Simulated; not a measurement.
# Self-trapping of an added hole in Li2O (Fm-3m)

Aim: find out whether an added hole stays on a pair of O atoms pulled together in Li2O (Fm-3m) by distorting the lattice there, how its energy compares with the band edge, and how the answer depends on the level of theory. The model is a cell of 192 host atoms.

Main program and level: unnamed code; plane-wave PAW DFT, PBE0 form with 0.339 exact exchange; relaxation of all atoms of a supercell at fixed charge in a uniform background.

Report form: the programs' logs are mostly left out.

In doubt: the hybrid run may have settled on a false gap or state (step 2), so the values of those runs are not to be relied on.

## 1. Set-up

The cell holds 192 atoms: 128 Li and 64 O. Its edges and angles: a = 13.085 Å, b = 13.085 Å, c = 13.085 Å, α = 60.0°, β = 60.0°, γ = 60.0°. It derives from Li2O (space group Fm-3m). Nearest the centre at fractional (0.375, 0.500, 0.500): O81 at 1.07 Å, O129 at 1.07 Å, Li80 at 1.16 Å, Li64 at 1.16 Å, Li68 at 2.59 Å, Li76 at 2.59 Å, Li116 at 2.59 Å, Li28 at 2.59 Å. The cell carries charge +1.

Screening for the image-charge correction: ε∞ = 2.95, ε0 = 7.92, computed on the host (DFPT, PBEsol).

The cell's shortest repeat is 13.1 Å.

The centre named in tables marks the trial (a pair of O atoms pulled together), and distances without another origin count from it. The distances above are those of the displaced start.

## 2. Relaxation with the hole, PBE0 (α = 0.339)

A share of exact exchange removes much of the self-interaction that would spread the carrier over the cell. Its share α is set to 1/ε∞ of the host. A carrier doesn't trap itself from the perfect lattice, where equivalent sites compete, so the atoms around the trial site start displaced and the spin starts there. The total moment is locked to that of one carrier.

qp1_M1_trap.hrelax/input.yaml reads:

```yaml
crystal:
  lattice:
    - [0.0, 9.25241947, 9.25241947]
    - [9.25241947, 0.0, 9.25241947]
    - [9.25241947, 9.25241947, 0.0]
  atoms:
    - { symbol: Li, position: [0.1875, 0.1875, 0.1875] }
    - { symbol: Li, position: [0.0625, 0.0625, 0.0625] }
[... 13 atom lines left out ...]
    - { symbol: Li, position: [0.1875, 0.4375, 0.4375] }
[... 2 atom lines left out ...]
    - { symbol: Li, position: [0.1875, 0.4375, 0.6875] }
[... 8 atom lines left out ...]
    - { symbol: Li, position: [0.1875, 0.6875, 0.4375] }
[... 2 atom lines left out ...]
    - { symbol: Li, position: [0.1875, 0.6875, 0.6875] }
    - { symbol: Li, position: [0.0625, 0.5625, 0.5625] }
[... 2 atom lines left out ...]
    - { symbol: Li, position: [0.0625, 0.5625, 0.8125] }
    - { symbol: O, position: [0.0, 0.5, 0.75] }
[... 7 atom lines left out ...]
    - { symbol: Li, position: [0.0625, 0.8125, 0.5625] }
    - { symbol: O, position: [0.0, 0.75, 0.5] }
[... 6 atom lines left out ...]
    - { symbol: Li, position: [0.4375, 0.1875, 0.4375] }
[... 2 atom lines left out ...]
    - { symbol: Li, position: [0.4375, 0.1875, 0.6875] }
[... 5 atom lines left out ...]
    - { symbol: Li, position: [0.4375, 0.4375, 0.1875] }
[... 2 atom lines left out ...]
    - { symbol: Li, position: [0.4375, 0.4375, 0.4375] }
[... 2 atom lines left out ...]
    - { symbol: Li, position: [0.4375, 0.4375, 0.6875] }
    - { symbol: Li, position: [0.3125, 0.3125, 0.5625] }
[... 2 atom lines left out ...]
    - { symbol: Li, position: [0.3125, 0.3125, 0.8125] }
    - { symbol: O, position: [0.25, 0.25, 0.75] }
    - { symbol: Li, position: [0.4375, 0.6875, 0.1875] }
[... 2 atom lines left out ...]
    - { symbol: Li, position: [0.4375, 0.6875, 0.4375] }
    - { symbol: Li, position: [0.3125, 0.5625, 0.3125] }
    - { symbol: O, position: [0.25, 0.5, 0.25] }
[... 1 atom line left out ...]
    - { symbol: Li, position: [0.3125, 0.5625, 0.5625] }
    - { symbol: O, position: [0.293556, 0.5, 0.5], spin: 0.5 }
[... 1 atom line left out ...]
    - { symbol: Li, position: [0.3125, 0.5625, 0.8125] }
    - { symbol: O, position: [0.25, 0.5, 0.75] }
[... 4 atom lines left out ...]
    - { symbol: Li, position: [0.3125, 0.8125, 0.3125] }
    - { symbol: O, position: [0.25, 0.75, 0.25] }
[... 1 atom line left out ...]
    - { symbol: Li, position: [0.3125, 0.8125, 0.5625] }
    - { symbol: O, position: [0.25, 0.75, 0.5] }
[... 6 atom lines left out ...]
    - { symbol: Li, position: [0.6875, 0.1875, 0.4375] }
[... 8 atom lines left out ...]
    - { symbol: Li, position: [0.6875, 0.4375, 0.1875] }
[... 2 atom lines left out ...]
    - { symbol: Li, position: [0.6875, 0.4375, 0.4375] }
    - { symbol: Li, position: [0.5625, 0.3125, 0.3125] }
[... 2 atom lines left out ...]
    - { symbol: Li, position: [0.5625, 0.3125, 0.5625] }
    - { symbol: O, position: [0.5, 0.25, 0.5] }
[... 2 atom lines left out ...]
    - { symbol: O, position: [0.5, 0.25, 0.75] }
[... 4 atom lines left out ...]
    - { symbol: Li, position: [0.5625, 0.5625, 0.3125] }
    - { symbol: O, position: [0.5, 0.5, 0.25] }
[... 1 atom line left out ...]
    - { symbol: Li, position: [0.5625, 0.5625, 0.5625] }
    - { symbol: O, position: [0.456444, 0.5, 0.5], spin: 0.5 }
[... 2 atom lines left out ...]
    - { symbol: O, position: [0.5, 0.5, 0.75] }
[... 5 atom lines left out ...]
    - { symbol: O, position: [0.5, 0.75, 0.25] }
[... 2 atom lines left out ...]
    - { symbol: O, position: [0.5, 0.75, 0.5] }
[... 23 atom lines left out ...]
    - { symbol: O, position: [0.75, 0.25, 0.5] }
[... 8 atom lines left out ...]
    - { symbol: O, position: [0.75, 0.5, 0.25] }
[... 17 atom lines left out ...]
    - { symbol: O, position: [0.75, 0.75, 0.75] }
  host:
    repeats: [4, 4, 4]
    atoms:
      - { symbol: Li, position: [0.75, 0.75, 0.75] }
      - { symbol: Li, position: [0.25, 0.25, 0.25] }
      - { symbol: O, position: [0.0, 0.0, 0.0] }
total_charge: 1
basis:
  ecutwfc: 420
  xc_grid: 2
hamiltonian:
  xc: { preset: pbe0, exx: 0.339 }
kpoints:
  mp_grid: { grid: [1, 1, 1] }
magnetization:
  spin_polarized: true
  initial_magnetization: 1
  spin_locking: { lock_magnetization: hard }
scf:
  occupations: { method: fixed }
  max_iter: 80
output:
  forces: true
  charged_corrections:
    epsilon: 2.95
    static_epsilon: 7.92
    defect_position: [0.375, 0.5, 0.5]
relax:
  f_tol: 0.03
  max_steps: 45
  random_displacement: { amplitude: 0.02, seed: 3137 }
checkpoint:
  write: "../qp1_M1_trap.hrelax.run"
  compress: false
  write_wavefunctions: true
  write_every: 100000
```

Command:

```bash
dft run input.yaml --threads 32 --pin off --max-ram 84787MiB --backend cuda --events-out ev --progress --plain --runs-dir out --max-vram 78GiB
```

The job ended after 4.8 min (1 × NVIDIA GB200 with 32 threads of Arm Neoverse V2, shared host; peak memory 3.1 GiB; 16 min of CPU time).

The steps of the relaxation:

| step | energy less that of the first step (eV) | largest force component (eV/Å) |
| --- | --- | --- |
| 1 | 0.0000 | 5.1897 |
| 2 | -2.1363 | 2.9699 |
| 3 | -3.0227 | 1.7891 |
| 4 | -3.4006 | 0.8744 |
| 5 | -3.3824 | 0.4993 |
| 6 | -3.5137 | 0.1537 |
| 7 | -3.5261 | 0.0902 |
| 8 | -3.5458 | 0.1590 |
| 9 | -3.5861 | 0.2360 |
| 10 | -3.6260 | 0.2104 |
| 11 | -3.6258 | 0.2833 |
| 12 | -3.6260 | 0.2108 |
| 13 | -3.6245 | 0.2826 |
| 14 | -3.6666 | 0.0502 |
| 15 | -3.6681 | 0.0385 |
| 16 | -3.6698 | 0.0396 |
| 17 | -3.6701 | 0.0086 |
| 18 | -3.6701 | 0.0086 |
| 19 | -3.6330 | 0.1678 |
| 20 | -3.6701 | 0.0086 |

Relaxation steps 5, 11, 13, 19 were tried and not accepted.

The atoms that moved most (Å, from the sites as typed, ahead of the random displacement):

| atom | dx | dy | dz | length |
| --- | --- | --- | --- | --- |
| O129 | 0.000 | 0.400 | 0.400 | 0.566 |
| O81 | 0.000 | -0.370 | -0.370 | 0.523 |
| Li112 | -0.148 | 0.110 | 0.110 | 0.215 |
| Li128 | 0.148 | 0.109 | 0.109 | 0.213 |
| Li80 | 0.147 | -0.106 | -0.106 | 0.210 |
| Li64 | -0.146 | -0.105 | -0.105 | 0.209 |
| Li76 | 0.064 | -0.056 | 0.057 | 0.103 |
| Li67 | 0.064 | 0.057 | -0.056 | 0.102 |

The moves above count from the input, in which the atoms at the trial site were already displaced.

Neighbours of the ideal centre at the end:

| atom | distance (Å) |
| --- | --- |
| Li64 | 1.310 |
| Li80 | 1.313 |
| O81 | 1.587 |
| O129 | 1.633 |
| Li68 | 2.624 |
| Li77 | 2.625 |
| Li19 | 2.625 |
| Li28 | 2.626 |
| Li116 | 2.666 |
| Li125 | 2.667 |
| Li67 | 2.667 |
| Li76 | 2.668 |

Largest moments: 0.76 μB on O129, 0.04 μB on O81 and 0.04 μB on O177. The sizes of the moments in the atoms' spheres add to about 0.9 μB, shared by 1.5 atoms in effect, 83 % of it within 3.2 Å of the largest: the carrier is localised at or next to the trial site.

## 3. The states that it is compared with

Its energy has a meaning only beside the cell without the carrier and the carrier left in the undistorted cell, under the same functional.

Times on 1 × NVIDIA GB200 with 32 threads of Arm Neoverse V2, shared host:

| charge | start | kind | largest moment on one atom (μB) | time |
| --- | --- | --- | --- | --- |
| 0 | ideal sites | relaxation | - | 12 s |
| +1 | ideal sites | single point, state in doubt | 0.02 | 39 s |

Distances from O129, which holds the largest moment, without and with the hole:

| atom | without (Å) | with (Å) | change (Å) |
| --- | --- | --- | --- |
| Li64 | 2.00 | 2.21 | 0.21 |
| Li128 | 2.00 | 2.22 | 0.22 |
| Li125 | 2.00 | 2.11 | 0.11 |
| Li112 | 2.00 | 2.22 | 0.22 |
| Li80 | 2.00 | 2.21 | 0.21 |
| Li76 | 2.00 | 2.11 | 0.11 |
| Li116 | 2.00 | 2.11 | 0.11 |
| Li67 | 2.00 | 2.11 | 0.11 |

Among the unlike neighbours of O129, the distance changes most, or as much as any, to Li128, from 2.00 to 2.22 Å.

## 4. States in the gap, PBE0 (α = 0.339)

A single point on the relaxed atoms asks for the levels and how far each is spread.

qp1_M1_trap.hyb/input.yaml reads:

```yaml
crystal:
  checkpoint: "../qp1_M1_trap.hrelax.run"
  host: checkpoint
total_charge: 1
basis:
  ecutwfc: 420
  xc_grid: 2
hamiltonian:
  xc: { preset: pbe0, exx: 0.339 }
kpoints:
  mp_grid: { grid: [1, 1, 1] }
magnetization:
  spin_polarized: true
  initial_magnetization: 1
  spin_locking: { lock_magnetization: hard }
scf:
  occupations: { method: fixed }
  max_iter: 80
output:
  forces: true
  charged_corrections:
    epsilon: 2.95
    static_epsilon: 7.92
    defect_position: [0.375, 0.5, 0.5]
  eigenvalues: true
  eigenstates: { localisation: true }
  efg: {}
checkpoint:
  read: "../qp1_M1_trap.hrelax.run"
  write: "../qp1_M1_trap.hyb.run"
  compress: false
  write_wavefunctions: true
  write_every: 100000
```

The job ended after 34 s (1 × NVIDIA GB200 with 32 threads; peak memory 3.2 GiB; 4.6 min of CPU time).

States next to the filling edge at the first k-point, on the run's own zero (eigenstates.tsv). The participation number counts the atoms that a state is spread over, of 192; bands count from 0.

| spin | band | energy (eV) | occupation | participation | largest share on | share |
| --- | --- | --- | --- | --- | --- | --- |
| down | 377 | 0.482 | 1.00 | 46.3 | O33 | 0.06 |
| down | 378 | 0.487 | 1.00 | 36.5 | O27 | 0.06 |
| down | 379 | 0.487 | 1.00 | 47.3 | O99 | 0.06 |
| down | 380 | 0.711 | 1.00 | 67.3 | O3 | 0.03 |
| down | 381 | 0.712 | 1.00 | 73.0 | O3 | 0.02 |
| down | 382 | 0.719 | 1.00 | 73.5 | O3 | 0.02 |
| down | 383 | 3.339 | 0.00 | 2.1 | O129 | 0.69 |
| down | 384 | 8.816 | 0.00 | 162.8 | Li112 | 0.01 |
| down | 385 | 8.887 | 0.00 | 172.7 | Li115 | 0.01 |
| down | 386 | 8.892 | 0.00 | 172.8 | Li161 | 0.01 |
| down | 387 | 9.171 | 0.00 | 171.9 | O129 | 0.01 |
| up | 378 | 0.478 | 1.00 | 47.2 | O99 | 0.06 |
| up | 379 | 0.479 | 1.00 | 45.7 | O33 | 0.06 |
| up | 380 | 0.483 | 1.00 | 36.3 | O9 | 0.06 |
| up | 381 | 0.710 | 1.00 | 72.3 | O3 | 0.03 |
| up | 382 | 0.714 | 1.00 | 68.7 | O3 | 0.03 |
| up | 383 | 0.715 | 1.00 | 72.2 | O3 | 0.03 |
| up | 384 | 8.804 | 0.00 | 157.7 | Li112 | 0.01 |
| up | 385 | 8.889 | 0.00 | 172.7 | Li115 | 0.01 |
| up | 386 | 8.893 | 0.00 | 172.8 | Li161 | 0.01 |
| up | 387 | 9.158 | 0.00 | 166.4 | O129 | 0.01 |
| up | 388 | 9.910 | 0.00 | 84.9 | O129 | 0.04 |

Under PBE0 form with 0.339 exact exchange at the zone centre alone, the highest filled state is spin down, spread over 74 of 192 atoms, and the lowest empty one, 2.62 eV above it, is spin down, spread over 2 of 192 atoms.

The largest moments in the atoms' spheres: O129 0.76, O81 0.04, O177 0.04, O165 0.01, O174 0.01, O93 0.01 μB.

Contact couplings A = (2/3) μ0 ge μB gN μN ρs / (2S h), for each element's most abundant magnetic isotope:

| atom | isotope | distance from the centre (Å) | contact spin density (e/Å³) | A (MHz) |
| --- | --- | --- | --- | --- |
| O129 | 17O | 1.63 | 0.392 | -35.2 |
| O81 | 17O | 1.59 | 0.0665 | -6.0 |
| O177 | 17O | 4.86 | 0.0643 | -5.8 |
| Li112 | 7Li | 3.67 | -0.0212 | -5.5 |
| Li80 | 7Li | 1.31 | -0.0210 | -5.4 |
| Li128 | 7Li | 3.67 | -0.0208 | -5.4 |
| Li64 | 7Li | 1.31 | -0.0207 | -5.3 |
| Li116 | 7Li | 2.67 | -0.0129 | -3.3 |
| Li67 | 7Li | 2.67 | -0.0129 | -3.3 |
| Li76 | 7Li | 2.67 | -0.0129 | -3.3 |

## 5. Placing the level against the band edges

A charged cell interacts with its images and has another zero of potential than the host, so place-levels corrects and aligns it with a run of the defect-free crystal.

levels.hyb.yaml reads:

```yaml
host:
  run: host.hyb.run
states: [qp1_M1_trap.hyb.run, q0_ideal.hyb.run]
geometry_from:
  qp1_M1_trap.hyb.run: qp1_M1_trap.hrelax.run
  q0_ideal.hyb.run: q0_ideal.hrelax.run
chemical_potentials: {}
```

Command:

```bash
dft place-levels levels.hyb.yaml -- --threads 32 --pin off --max-ram 84787MiB
```

The job ended after 0.34 s (32 threads).

Counted from the neutral cell, this state lies 0.65 eV below a free hole at the valence top.

## 6. Koopmans check

With the atoms held, the hole is filled again. If the energy is linear in the filling of the trapped state, its one-particle level equals the difference of the two total energies; the miss tells whether the cure for self-interaction is too weak or too strong.

vertical.hyb.yaml reads:

```yaml
host:
  run: host.hyb.run
states: [qp1_M1_trap.hyb.run, q0_ideal.hyb.run]
geometry_from:
  qp1_M1_trap.hyb.run: qp1_M1_trap.hrelax.run
  q0_ideal.hyb.run: q0_ideal.hrelax.run
  qp1_M1_trap.hyb.at_q0.run: qp1_M1_trap.hrelax.run
chemical_potentials: {}
epsilon: 2.95
static_epsilon: 7.92
vertical:
  - { from: qp1_M1_trap.hyb.run, to: qp1_M1_trap.hyb.at_q0.run, alignment: { sites: { defect_position: [0.375, 0.5, 0.5] } } }
```

Command:

```bash
dft place-levels vertical.hyb.yaml -- --threads 32 --pin off --max-ram 84787MiB
```

Elapsed: 0.72 s, on 32 threads.

For the trial state:

| vertical level from total energies (eV) | its correction (eV) | one-particle level at charge +1 (eV) | at charge 0 (eV) |
| --- | --- | --- | --- |
| 2.19 | 0.18 | 2.19 | 2.14 |

All above the valence top and corrected for the images. The level at charge +1 misses the vertical level by 0.01 eV, less than the image corrections that enter it (-0.45 eV on the one-particle level, 0.18 eV on the vertical one), so the test is rough.

## 7. Relaxing again with PBE

The relaxed structure is now handed to a plain semilocal functional and relaxed again, to see what is left without exact exchange or U. The start is the structure of PBE0 (α = 0.339).

qp1_M1_trap.semirelax/input.yaml reads:

```yaml
crystal:
  checkpoint: "../qp1_M1_trap.hrelax.run"
  host: checkpoint
total_charge: 1
basis:
  ecutwfc: 420
  xc_grid: 2
hamiltonian:
  xc: pbe
kpoints:
  mp_grid: { grid: [1, 1, 1] }
magnetization:
  spin_polarized: true
  initial_magnetization: 1
  spin_locking: { lock_magnetization: hard }
scf:
  occupations: { method: fermi_dirac, width: 0.01 }
  max_iter: 80
output:
  forces: true
  charged_corrections:
    epsilon: 2.95
    static_epsilon: 7.92
    defect_position: [0.375, 0.5, 0.5]
relax:
  f_tol: 0.02
  max_steps: 60
  escape_saddle: false
checkpoint:
  read: "../qp1_M1_trap.hrelax.run"
  write: "../qp1_M1_trap.semirelax.run"
  compress: false
  write_wavefunctions: true
  write_every: 100000
```

Command:

```bash
dft run input.yaml --threads 32 --pin off --max-ram 84787MiB --backend cuda --events-out ev --progress --plain --runs-dir out --max-vram 78GiB
```

Elapsed: 11 s, on 1 × NVIDIA GB200 with 32 threads; peak memory 2.2 GiB.

The relaxation took 5 steps and gained 0.69 eV.

From the single point at the end of this step. The sizes of the moments in the atoms' spheres add to about 0.9 μB, shared by more than 30 atoms in effect: the carrier has spread out.

No level is given here: the program refused to align this charged cell with the host.

## 8. Atoms held, PBE0 (α = 0.1)

With the atoms held, the share of exact exchange is changed, to see how the carrier and its level follow it.

qp1_M1_trap.hyb2/input.yaml reads:

```yaml
crystal:
  checkpoint: "../qp1_M1_trap.hrelax.run"
  host: checkpoint
total_charge: 1
basis:
  ecutwfc: 420
  xc_grid: 2
hamiltonian:
  xc: { preset: pbe0, exx: 0.1 }
kpoints:
  mp_grid: { grid: [1, 1, 1] }
magnetization:
  spin_polarized: true
  initial_magnetization: 1
  spin_locking: { lock_magnetization: hard }
scf:
  occupations: { method: fixed }
  max_iter: 80
output:
  forces: true
  charged_corrections:
    epsilon: 2.95
    static_epsilon: 7.92
    defect_position: [0.375, 0.5, 0.5]
  eigenvalues: true
  eigenstates: { localisation: true }
  efg: {}
checkpoint:
  read: "../qp1_M1_trap.hrelax.run"
  write: "../qp1_M1_trap.hyb2.run"
  compress: false
  write_wavefunctions: true
  write_every: 100000
```

Run time: 28 s. Hardware: 1 × NVIDIA GB200 with 32 threads; peak memory 3.2 GiB.

Largest moments: 0.47 μB on O129, 0.07 μB on O81 and 0.07 μB on O177. The sizes of the moments in the atoms' spheres add to about 0.9 μB, shared by 3.6 atoms in effect, 52 % of it within 3.2 Å of the largest: the carrier is localised on a few atoms.

No level is given here: the program refused to align this charged cell with the host.

## 9. All levels of theory side by side

| level of theory | atoms | gap (eV) | atoms that share the moment | localised | energy against the free hole (eV) | Koopmans miss (eV) | time for the trial state |
| --- | --- | --- | --- | --- | --- | --- | --- |
| PBE0 (α = 0.339) † | relaxed | 8.15 | 1.5 | yes | -0.65 | 0.01 | 5.4 min |
| PBE | relaxed | - | more than 30 | no | - | - | 16 s |
| PBE0 (α = 0.1) † | held | - | 3.6 | yes | - | - | 28 s |

† Here the hybrid relaxation or its single point carries a warning about the state that it reached (a narrow gap in its semilocal warm-up or between frontier levels), so a lower state with the carrier may exist.

## 10. Results

```yaml
carrier_localised_pbe: no
state_found_lowest_state_in_doubt_pbe0: localised
```

In words: With PBE0 (α = 0.339) the hole is localised, mostly on O129, and lies 0.65 eV below the free carrier: a stable small polaron at this level. The pair of the trial did not stay bound. The hybrid relaxation or its single point carries a warning about the state that it reached (a narrow gap in its semilocal warm-up or between frontier levels), so a lower state with the carrier may exist; the numbers describe the state found. Among the unlike neighbours of O129, the distance changes most, or as much as any, to Li128, from 2.00 to 2.22 Å (PBE0 (α = 0.339)). The answer hangs on the method: localised after relaxing with PBE0 (α = 0.339), spread with PBE. Semilocal functionals favour spread carriers, so their answer alone decides nothing. PBE0 (α = 0.339) meets the Koopmans condition for the level at charge +1 within 0.01 eV, which is inside the error of levels at one k-point in a cell of this size. A relaxation step took 14 s with PBE0 (α = 0.339) and 2.1 s with PBE. The point with the carrier in the undistorted cell ran without the search for lower states. One trial site was relaxed, so another site or form can lie lower. What this leaves open: sampling at the zone centre alone can move energies of charged and open-shell states by tenths of an eV or more in cells of this size.

[Logs are printed without paths, hosts, clocks, repeated set-up lines and the standing remarks that a program may print on its own settings, such as how far it seeks lower states.]

[Hosts, paths, dates, database ids (printed as entryN), source tags and the programs' standing remarks are cut or masked in the printed files.]

[For some hosts the program warned that the k-mesh of the response run may be too coarse for force constants and the static dielectric constant; such warnings are not shown here.]
